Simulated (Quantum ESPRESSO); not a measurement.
# Bi2O3 (P-3m1): the O K absorption edge, part 4 of 5

How do site, polarisation and core hole shape the O K edge of Bi2O3 (P-3m1)?

Quantum ESPRESSO 7.5; X-ray absorption near-edge structure, plane-wave PAW LDA, one-electron final states by a Lanczos continued fraction.

So far. Step 10 (Spectrum with FCH, O atom 3): Main maxima below 24 eV (height): 3.0 eV (2.88), 7.6 eV (0.35), 13.5 eV (1.42), 14.8 eV (1.48), 17.9 eV (0.92) and 21.1 eV (1.14).  Step 10 (Spectrum with FCH, O atom 3): The hole costs E(hole) − E(ground) = 520.60 eV, and the lowest empty level of the hole cell lies at 12.01 eV, which puts the zero at 532.61 eV. One term is added: -8.83 eV, since the hole is spin-paired here and a spin-polarised one costs that much less in the free atom (computed apart).

## 14. Spectrum with FCH, O atom 4

xspectra.in reads:

```
&input_xspectra
   calculation='xanes_dipole', edge='K'
   prefix='x', outdir='tmp', xiabs=3, xe0=11.4315
   xonly_plot=.false., x_save_file='xanes.sav'
   xniter=3000, xcheck_conv=20, xerror=0.005
   xcoordcrys=.false., xepsilon(1)=1, xepsilon(2)=0, xepsilon(3)=0
/
&plot
   xnepoint=413, xemin=-10, xemax=45, terminator=.true., cut_occ_states=.true.
   xgamma=0.4
/
&pseudos
   filecore='../O.wfc'
/
&cut_occ
   cut_desmooth=0.1, cut_stepl=0.05, cut_stepu=0.05, cut_ierror=1e-5
/
4 4 4 0 0 0
```

Run with:

```bash
> OMP_NUM_THREADS=1 mpirun --oversubscribe --bind-to none -np 4 xspectra.x -nk 4 -in xspectra.in > xspectra.out
```

Log:

```text
     [... banner and references ...]
Reading input_file

     calculation: xanes_dipole

     xepsilon  [cartesian coordinates]:   1.000000   0.000000   0.000000

     xonly_plot: FALSE
        => complete calculation: Lanczos + spectrum plot

     filecore (core-wavefunction file): ../O.wfc

     main plot parameters:
        cut_occ_states: TRUE
        gamma_mode:  constant
        -> using xgamma [eV]:  0.40
        xemin [eV]: -10.00
        xemax [eV]:  45.00
        xnepoint:  413
        xe0 [eV]:  11.431500 (energy zero read in input file)

[...]
Results of STEP 1 successfully written in x_save_file
     x_save_file name:
     ->  xanes.sav
     x_save_file version:  2

     ... End STEP 1 ...

     ... Begin STEP 2 ...

     The spectrum is calculated using the following parameters:
        xe0 [eV]:   11.4315
        the occupied states are elimintate from the spectrum
        xemin [eV]: -10.00
        xemax [eV]:  45.00
        xnepoint:  413
        constant broadening parameter [eV]:    0.400
        Core level energy [eV]:  -543.1
         (from electron binding energy of neutral atoms in X-ray data booklet)

     Cross-section successfully written in xanes.dat

     ... End STEP 2 ...

                                END JOB XSpectra
```

The job ended after 3.8 min (4 MPI ranks of Intel Xeon Platinum 8488C (Sapphire Rapids), shared host; peak memory 0.38 GiB; 15 min of CPU time).

The O K spectrum, O atom 4, full core hole (charged cell) (energy from the lowest empty level; intensity scaled to a mean of 1 over the first 20 eV; the points at xe0, where the cut of filled states can leave a spike, are interpolated; polarised curves are means over the symmetry-equivalent atoms):

| E (eV) | isotropic | ε ⊥ c | ε ∥ c |
| --- | --- | --- | --- |
| -2.0 | 0.07 | 0.06 | 0.07 |
| -1.5 | 0.08 | 0.08 | 0.09 |
| -1.0 | 0.11 | 0.10 | 0.12 |
| -0.5 | 0.16 | 0.14 | 0.20 |
| 0.0 | 0.26 | 0.21 | 0.34 |
| 0.5 | 0.52 | 0.40 | 0.77 |
| 1.0 | 0.92 | 0.74 | 1.29 |
| 1.5 | 1.40 | 1.32 | 1.57 |
| 2.0 | 1.78 | 1.85 | 1.64 |
| 2.5 | 2.07 | 2.25 | 1.72 |
| 3.0 | 2.66 | 2.82 | 2.34 |
| 3.5 | 2.75 | 2.92 | 2.41 |
| 4.0 | 2.05 | 2.21 | 1.73 |
| 4.5 | 1.58 | 1.70 | 1.35 |
| 5.0 | 0.98 | 1.03 | 0.89 |
| 5.5 | 0.49 | 0.49 | 0.49 |
| 6.0 | 0.32 | 0.29 | 0.36 |
| 6.5 | 0.32 | 0.26 | 0.45 |
| 7.0 | 0.50 | 0.31 | 0.88 |
| 7.5 | 0.60 | 0.35 | 1.09 |
| 8.0 | 0.53 | 0.31 | 0.97 |
| 8.5 | 0.45 | 0.24 | 0.87 |
| 9.0 | 0.57 | 0.26 | 1.20 |
| 9.5 | 0.63 | 0.33 | 1.25 |
| 10.0 | 0.62 | 0.42 | 1.03 |
| 10.5 | 0.67 | 0.56 | 0.89 |
| 11.0 | 0.74 | 0.70 | 0.82 |
| 11.5 | 0.86 | 0.91 | 0.76 |
| 12.0 | 0.91 | 1.03 | 0.67 |
| 12.5 | 1.00 | 1.22 | 0.57 |
| 13.0 | 1.31 | 1.68 | 0.56 |
| 13.5 | 1.24 | 1.58 | 0.55 |
| 14.0 | 1.11 | 1.35 | 0.63 |
| 14.5 | 1.08 | 1.25 | 0.74 |
| 15.0 | 1.20 | 1.37 | 0.84 |
| 15.5 | 1.27 | 1.46 | 0.87 |
| 16.0 | 1.19 | 1.42 | 0.74 |
| 16.5 | 1.13 | 1.26 | 0.85 |
| 17.0 | 1.05 | 0.99 | 1.17 |
| 17.5 | 0.87 | 0.72 | 1.16 |
| 18.0 | 0.75 | 0.61 | 1.03 |
| 18.5 | 0.55 | 0.47 | 0.71 |
| 19.0 | 0.45 | 0.41 | 0.52 |
| 19.5 | 0.46 | 0.45 | 0.47 |
| 20.0 | 0.55 | 0.58 | 0.51 |
| 20.5 | 0.63 | 0.66 | 0.58 |
| 21.0 | 0.73 | 0.78 | 0.61 |
| 21.5 | 0.78 | 0.81 | 0.70 |
| 22.0 | 0.82 | 0.77 | 0.91 |
| 22.5 | 0.79 | 0.66 | 1.06 |
| 23.0 | 0.77 | 0.57 | 1.15 |
| 23.5 | 0.82 | 0.57 | 1.33 |
| 24.0 | 0.97 | 0.68 | 1.56 |
| 24.5 | 1.11 | 0.86 | 1.62 |
| 25.0 | 1.18 | 1.03 | 1.49 |
| 25.5 | 1.22 | 1.19 | 1.29 |
| 26.0 | 1.09 | 1.18 | 0.91 |
| 26.5 | 0.99 | 1.10 | 0.76 |
| 27.0 | 0.87 | 0.96 | 0.68 |
| 27.5 | 0.82 | 0.90 | 0.65 |
| 28.0 | 0.90 | 0.96 | 0.79 |
| 28.5 | 0.93 | 0.98 | 0.82 |
| 29.0 | 0.84 | 0.89 | 0.76 |
| 29.5 | 0.72 | 0.75 | 0.66 |
| 30.0 | 0.69 | 0.73 | 0.60 |
| 30.5 | 0.74 | 0.78 | 0.66 |
| 31.0 | 0.81 | 0.83 | 0.78 |
| 31.5 | 0.80 | 0.83 | 0.74 |
| 32.0 | 0.74 | 0.77 | 0.66 |

Main maxima below 24 eV (height): 3.3 eV (2.89), 7.4 eV (0.60), 13.2 eV (1.34) and 15.4 eV (1.27). 

The hole costs E(hole) − E(ground) = 521.43 eV, and the lowest empty level of the hole cell lies at 12.01 eV, which puts the zero at 533.45 eV. With the free-atom term of -8.83 eV for this edge, the photon energy is 524.62 eV.

## 15. Another broadening

The final state's lifetime shortens with energy, so measured features broaden above the edge; the saved Lanczos coefficients are redrawn with a width that grows.

xspectra_plot.in reads:

```
&input_xspectra
   calculation='xanes_dipole', edge='K'
   prefix='x', outdir='tmp', xiabs=3, xe0=11.4315
   xonly_plot=.true., x_save_file='xanes.sav'
   xniter=3000, xcheck_conv=20, xerror=0.005
   xcoordcrys=.false., xepsilon(1)=1, xepsilon(2)=0, xepsilon(3)=0
/
&plot
   xnepoint=413, xemin=-10, xemax=45, terminator=.true., cut_occ_states=.true.
   gamma_mode='variable', gamma_energy(1)=4, gamma_energy(2)=25, gamma_value(1)=0.3, gamma_value(2)=2.5
/
&pseudos
   filecore='../O.wfc'
/
&cut_occ
   cut_desmooth=0.1, cut_stepl=0.05, cut_stepu=0.05, cut_ierror=1e-5
/
4 4 4 0 0 0
```

Run with:

```bash
> OMP_NUM_THREADS=1 xspectra.x -in xspectra_plot.in > xspectra_plot.out
```

Log:

```text
     [... banner and references ...]
Reading input_file
     -------------------------------------------------------------------------

     calculation: xanes_dipole

     xonly_plot: TRUE
        => only the spectrum plot

     main plot parameters:
        cut_occ_states: TRUE
        gamma_mode:  variable
        -> first, constant up to point ( 4.00, 0.30) [eV]
        -> then, linear up to point (25.00, 2.50) [eV]
        -> finally, constant up to xemax
        xemin [eV]: -10.00
        xemax [eV]:  45.00
        xnepoint:  413
[...]
xemin [eV]: -10.00
        xemax [eV]:  45.00
        xnepoint:  413
        energy-dependent broadening parameter:
         -> first, constant up to point ( 4.00, 0.30) [eV]
         -> then, linear up to point (25.00, 2.50) [eV]
         -> finally, constant up to xemax
        Core level energy [eV]:  -543.1
         (from electron binding energy of neutral atoms in X-ray data booklet)

     Cross-section successfully written in xanes.dat

     -------------------------------------------------------------------------
                                END JOB XSpectra
     -------------------------------------------------------------------------
[key lines of the parts left out:]
Fermi level [eV]:  10.8497
```

Elapsed: 3.4 s, on 1 MPI rank; peak memory 0.05 GiB.

With a Lorentzian half width 0.3 eV up to 4 eV, rising linearly to 2.5 eV at 25 eV (counted from xe0, 0.6 eV below the zero used here), the maxima are 3.3 eV (3.14) and 13.6 eV (1.04).

## 16. Supercell with XCH, O atom 3

The holes are 6.7 Å apart. The excited electron is kept in the cell, where it fills the lowest empty states and screens the hole.

Changed against the first core-hole run: core hole to XCH.

scf.in reads:

```
&control
   calculation='scf', prefix='x', pseudo_dir='../pp', outdir='tmp', tprnfor=.true.
/
&system
   ibrav=0, nat=15, ntyp=3, nbnd=90
   ecutwfc=50, ecutrho=510
   occupations='smearing', smearing='gaussian', degauss=0.003
/
&electrons
   conv_thr=1.5e-07, electron_maxstep=120
   mixing_beta=0.5
/
ATOMIC_SPECIES
Bi 1.0 Bi.lda-dn-kjpaw.UPF
O0 1.0 O.lda-n-kjpaw-1sch.UPF
O 1.0 O.lda-n-kjpaw.UPF
CELL_PARAMETERS angstrom
  -5.78028475 3.33724896 0.00000000
  -5.78028475 -3.33724896 0.00000000
  3.85352317 0.00000000 5.92725986
ATOMIC_POSITIONS crystal
Bi   0.41450588 0.74783922 0.24351765
Bi   0.74783922 0.08117255 0.24351765
Bi   0.08117255 0.41450588 0.24351765
Bi   0.25216078 0.91882745 0.75648235
Bi   0.58549412 0.25216078 0.75648235
Bi   0.91882745 0.58549412 0.75648235
O0   0.00000000 0.00000000 0.00000000
O    0.33333333 0.33333333 0.00000000
O    0.66666667 0.66666667 0.00000000
O    0.54383957 0.87717290 0.63151871
O    0.87717290 0.21050624 0.63151871
O    0.21050624 0.54383957 0.63151871
O    0.12282710 0.78949376 0.36848129
O    0.45616043 0.12282710 0.36848129
O    0.78949376 0.45616043 0.36848129
K_POINTS automatic
4 4 4 0 0 0
```

Run with:

```bash
> OMP_NUM_THREADS=1 mpirun --oversubscribe --bind-to none -np 4 pw.x -nk 4 -in scf.in > scf.out
```

Log:

```text
     [... banner and references ...]
[banner, memory and clock lines left out]
using ibrav=0 with symmetry is DISCOURAGED, use correct ibrav instead

     G-vector sticks info

     bravais-lattice index     =            0
     lattice parameter (alat)  =      12.6130  a.u.
     unit-cell volume          =    1543.1865 (a.u.)^3
     number of atoms/cell      =           15
     number of atomic types    =            3
     number of electrons       =       145.00
     number of Kohn-Sham states=           90
     kinetic-energy cutoff     =      50.0000  Ry
     charge density cutoff     =     510.0000  Ry
     scf convergence threshold =      1.5E-07
     mixing beta               =       0.5000
     number of iterations used =            8  plain     mixing
     Exchange-correlation= SLA  PZ   NOGX NOGC
                           (   1   1   0   0   0   0   0)

     celldm(1)=  12.612973  celldm(2)=   0.000000  celldm(3)=   0.000000
     celldm(4)=   0.000000  celldm(5)=   0.000000  celldm(6)=   0.000000

     crystal axes: (cart. coord. in units of alat)
               a(1) = (  -0.866025   0.500000   0.000000 )
               a(2) = (  -0.866025  -0.500000   0.000000 )
               a(3) = (   0.577350   0.000000   0.888046 )

     reciprocal axes: (cart. coord. in units 2 pi/alat)
               b(1) = ( -0.577350  1.000000  0.375356 )
               b(2) = ( -0.577350 -1.000000  0.375356 )
               b(3) = (  0.000000  0.000000  1.126068 )

     PseudoPot. #1 for Bi:     Pseudo is Projector augmented-wave + core cor, Zval = 15.0

     ../pp/O.lda-n-kjpaw-1sch.UPF
     Pseudo is Projector augmented-wave + core cor, Zval =  7.0
[...]
iteration # 13     ecut=    50.00 Ry     beta= 0.50
     Davidson diagonalization with overlap
     ethr =  1.98E-10,  avg # of iterations =  4.0

     End of self-consistent calculation

          k = 0.0000 0.0000 0.0000 (  9199 PWs)   bands (ev):

   -11.5293 -11.5293 -11.5279 -11.5279 -11.5162 -11.4713 -11.3903 -11.3903
   -11.3868 -11.3860 -11.3840 -11.3840 -11.3699 -11.3699 -11.3587 -11.3587
   -11.3531 -11.3448 -11.3448 -11.3424 -11.3405 -11.3293 -11.3103 -11.2965
[...]
13.1708  14.1304  14.1304  14.4051  14.7109  14.8490  14.8490  15.1104
    15.1104  15.4705  15.4705  15.9117  16.4008  16.4008  16.4164  16.4164
    16.4564  16.5120

     [... bands of 13 further k-points ...]

     the Fermi energy is    12.6691 ev

!    total energy              =   -5678.63445910 Ry
     total all-electron energy =   -259541.077609 Ry
     estimated scf accuracy    <       0.00000008 Ry
     smearing contrib. (-TS)   =      -0.00030537 Ry
     internal energy E=F+TS    =   -5678.63415373 Ry

     The total energy is F=E-TS. E is the sum of the following terms:
     one-electron contribution =    -254.14845375 Ry
     hartree contribution      =     248.60321699 Ry
     xc contribution           =    -260.73932523 Ry
     ewald contribution        =    -933.04719935 Ry
     one-center paw contrib.   =   -4479.30239239 Ry

     convergence has been achieved in  13 iterations

     Forces acting on atoms (cartesian axes, Ry/au):

     atom    1 type  1   force =     0.00000508    0.04020800    0.00685836
     atom    2 type  1   force =     0.03481861   -0.02010840    0.00685836
     atom    3 type  1   force =    -0.03482369   -0.02009960    0.00685836
[...]
atom   14 type  3   force =    -0.00764247    0.00314322   -0.01118910
     atom   15 type  3   force =     0.00109913   -0.00819018   -0.01118910

     Total force =     0.105564     Total SCF correction =     0.000462

     XML data file, charge density, pseudopotentials, collected wavefunctions
```

Elapsed: 2.2 min, on 4 MPI ranks; peak memory 0.5 GiB; 8.8 min of CPU time.

Energy with the hole: -3531236.255 eV, cores included.

## 17. Spectrum with XCH, O atom 3

Changed against the first core-hole run: core hole to XCH.

Changes to xspectra.in since step 14:

```diff
@@ -2,3 +2,3 @@
    calculation='xanes_dipole', edge='K'
-   prefix='x', outdir='tmp', xiabs=3, xe0=11.4315
+   prefix='x', outdir='tmp', xiabs=2, xe0=12.1293
    xonly_plot=.false., x_save_file='xanes.sav'
```

Run with:

```bash
> OMP_NUM_THREADS=1 mpirun --oversubscribe --bind-to none -np 4 xspectra.x -nk 4 -in xspectra.in > xspectra.out
```

Log:

```text
     [... banner and references ...]
Reading input_file

     calculation: xanes_dipole

     xepsilon  [cartesian coordinates]:   1.000000   0.000000   0.000000

     xonly_plot: FALSE
        => complete calculation: Lanczos + spectrum plot

     filecore (core-wavefunction file): ../O.wfc

     main plot parameters:
        cut_occ_states: TRUE
        gamma_mode:  constant
        -> using xgamma [eV]:  0.40
        xemin [eV]: -10.00
        xemax [eV]:  45.00
        xnepoint:  413
        xe0 [eV]:  12.129300 (energy zero read in input file)

[...]
Results of STEP 1 successfully written in x_save_file
     x_save_file name:
     ->  xanes.sav
     x_save_file version:  2

     ... End STEP 1 ...

     ... Begin STEP 2 ...

     The spectrum is calculated using the following parameters:
        xe0 [eV]:   12.1293
        the occupied states are elimintate from the spectrum
        xemin [eV]: -10.00
        xemax [eV]:  45.00
        xnepoint:  413
        constant broadening parameter [eV]:    0.400
        Core level energy [eV]:  -543.1
         (from electron binding energy of neutral atoms in X-ray data booklet)

     Cross-section successfully written in xanes.dat

     ... End STEP 2 ...

                                END JOB XSpectra
```

Elapsed: 3.9 min, on 4 MPI ranks; peak memory 0.38 GiB.

| E (eV) | first run | this run |
| --- | --- | --- |
| -2.0 | 0.06 | 0.07 |
| -1.0 | 0.11 | 0.13 |
| 0.0 | 0.25 | 0.42 |
| 1.0 | 0.94 | 1.22 |
| 2.0 | 1.74 | 2.09 |
| 3.0 | 2.87 | 2.63 |
| 4.0 | 1.98 | 1.67 |
| 5.0 | 0.93 | 0.60 |
| 6.0 | 0.27 | 0.24 |
| 7.0 | 0.28 | 0.34 |
| 8.0 | 0.33 | 0.25 |
| 9.0 | 0.24 | 0.29 |
| 10.0 | 0.44 | 0.57 |
| 11.0 | 0.73 | 0.79 |
| 12.0 | 1.02 | 1.08 |
| 13.0 | 1.37 | 1.38 |
| 14.0 | 1.36 | 1.35 |
| 15.0 | 1.46 | 1.28 |
| 16.0 | 1.00 | 0.92 |
| 17.0 | 0.82 | 0.80 |
| 18.0 | 0.92 | 0.86 |
| 19.0 | 0.79 | 0.84 |
| 20.0 | 0.93 | 0.92 |
| 21.0 | 1.13 | 1.08 |
| 22.0 | 0.85 | 0.78 |
| 23.0 | 0.73 | 0.79 |
| 24.0 | 1.04 | 1.16 |
| 25.0 | 1.51 | 1.34 |
| 26.0 | 0.89 | 0.64 |
| 27.0 | 0.43 | 0.42 |
| 28.0 | 0.49 | 0.56 |
| 29.0 | 0.63 | 0.62 |
| 30.0 | 0.59 | 0.60 |
| 31.0 | 0.71 | 0.76 |
| 32.0 | 0.72 | 0.66 |

Against the first run the r.m.s. difference is 14 %. A shift of -0.4 eV leaves 4 %. The highest intensity below 16 eV goes from 3.0 eV (2.88) to 2.6 eV (2.85).

The photon energy of the zero moves by +0.52 eV.

## 18. Cell without a hole, the energy reference

The cell and mesh change for the next run, so it gets a reference energy of its own.

scf.in reads:

```
&control
   calculation='scf', prefix='x', pseudo_dir='../pp', outdir='tmp', tprnfor=.true.
/
&system
   ibrav=0, nat=5, ntyp=2, nbnd=28
   ecutwfc=50, ecutrho=510
   occupations='fixed'
/
&electrons
   conv_thr=5.0e-08, electron_maxstep=120
   mixing_beta=0.5
/
ATOMIC_SPECIES
Bi 1.0 Bi.lda-dn-kjpaw.UPF
O 1.0 O.lda-n-kjpaw.UPF
CELL_PARAMETERS angstrom
  3.85352317 0.00000000 0.00000000
  -1.92676158 3.33724896 0.00000000
  0.00000000 0.00000000 5.92725986
ATOMIC_POSITIONS crystal
Bi   0.33333333 0.66666667 0.24351765
Bi   0.66666667 0.33333333 0.75648235
O    0.00000000 0.00000000 0.00000000
O    0.33333333 0.66666667 0.63151871
O    0.66666667 0.33333333 0.36848129
K_POINTS automatic
5 5 3 0 0 0
```

Run with:

```bash
> OMP_NUM_THREADS=1 mpirun --oversubscribe --bind-to none -np 4 pw.x -nk 4 -in scf.in > scf.out
```

Log:

```text
     [... banner and references ...]
[banner, memory and clock lines left out]
using ibrav=0 with symmetry is DISCOURAGED, use correct ibrav instead

     G-vector sticks info

     bravais-lattice index     =            0
     lattice parameter (alat)  =       7.2821  a.u.
     unit-cell volume          =     514.3955 (a.u.)^3
     number of atoms/cell      =            5
     number of atomic types    =            2
     number of electrons       =        48.00
[...]
Forces acting on atoms (cartesian axes, Ry/au):

     atom    1 type  1   force =     0.00000000    0.00000000   -0.00140979
     atom    2 type  1   force =     0.00000000   -0.00000000    0.00140979
     atom    3 type  2   force =    -0.00000000    0.00000000    0.00000000
     atom    4 type  2   force =     0.00000000    0.00000000   -0.00002433
     atom    5 type  2   force =     0.00000000    0.00000000    0.00002433

     Total force =     0.001994     Total SCF correction =     0.000020

     XML data file, charge density, pseudopotentials, collected wavefunctions
[key lines of the parts left out:]
!    total energy              =   -1889.35843868 Ry
convergence has been achieved in  13 iterations
```

Wall time 13 s (4 MPI ranks); peak memory 0.18 GiB; 49 s of CPU time.

## 19. Cell with FCH, O atom 3

A smaller cell brings the holes closer; here they are 3.9 Å apart.

Changed against the first core-hole run: supercell atoms from 15 to 5.

Changes to scf.in since step 18:

```diff
@@ -4,5 +4,6 @@
 &system
-   ibrav=0, nat=5, ntyp=2, nbnd=28
+   ibrav=0, nat=5, ntyp=3, nbnd=28
    ecutwfc=50, ecutrho=510
    occupations='fixed'
+   tot_charge=1
 /
@@ -14,2 +15,3 @@
 Bi 1.0 Bi.lda-dn-kjpaw.UPF
+O0 1.0 O.lda-n-kjpaw-1sch.UPF
 O 1.0 O.lda-n-kjpaw.UPF
@@ -22,3 +24,3 @@
 Bi   0.66666667 0.33333333 0.75648235
-O    0.00000000 0.00000000 0.00000000
+O0   0.00000000 0.00000000 0.00000000
 O    0.33333333 0.66666667 0.63151871
```

Log:

```text
     [... banner and references ...]
[banner, memory and clock lines left out]
using ibrav=0 with symmetry is DISCOURAGED, use correct ibrav instead

     G-vector sticks info

     bravais-lattice index     =            0
     lattice parameter (alat)  =       7.2821  a.u.
     unit-cell volume          =     514.3955 (a.u.)^3
     number of atoms/cell      =            5
     number of atomic types    =            3
     number of electrons       =        48.00
[...]
Forces acting on atoms (cartesian axes, Ry/au):

     atom    1 type  1   force =     0.00000000    0.00000000    0.07034833
     atom    2 type  1   force =    -0.00000000   -0.00000000   -0.07034833
     atom    3 type  2   force =     0.00000000   -0.00000000    0.00000000
     atom    4 type  3   force =    -0.00000000   -0.00000000    0.01072378
     atom    5 type  3   force =    -0.00000000   -0.00000000   -0.01072378

     Total force =     0.100637     Total SCF correction =     0.000074

     XML data file, charge density, pseudopotentials, collected wavefunctions
[key lines of the parts left out:]
!    total energy              =   -1900.84522952 Ry
convergence has been achieved in  11 iterations
```

Run time: 12 s. Hardware: 4 MPI ranks; peak memory 0.18 GiB; 45 s of CPU time.

(Continued in part 5 of 5.)

[Banner, clock and machine lines of the logs are left out without a mark of their own.]

[Logs are printed without paths, hosts, clocks, repeated set-up lines and the standing remarks that a program may print on its own settings, such as how far it seeks lower states.]

[Hosts, paths, dates, database ids (printed as entryN), source tags and the programs' standing remarks are cut or masked in the printed files.]

[Lists of maxima count a maximum above −3 eV only where it reaches 4 % of the highest in the window and stands out from its surroundings by 2 % of it (1.5 % where it reaches 55 %); shoulders and weaker maxima are passed over, and of the rest the first, up to two pre-edge ones and the few strongest are named.]
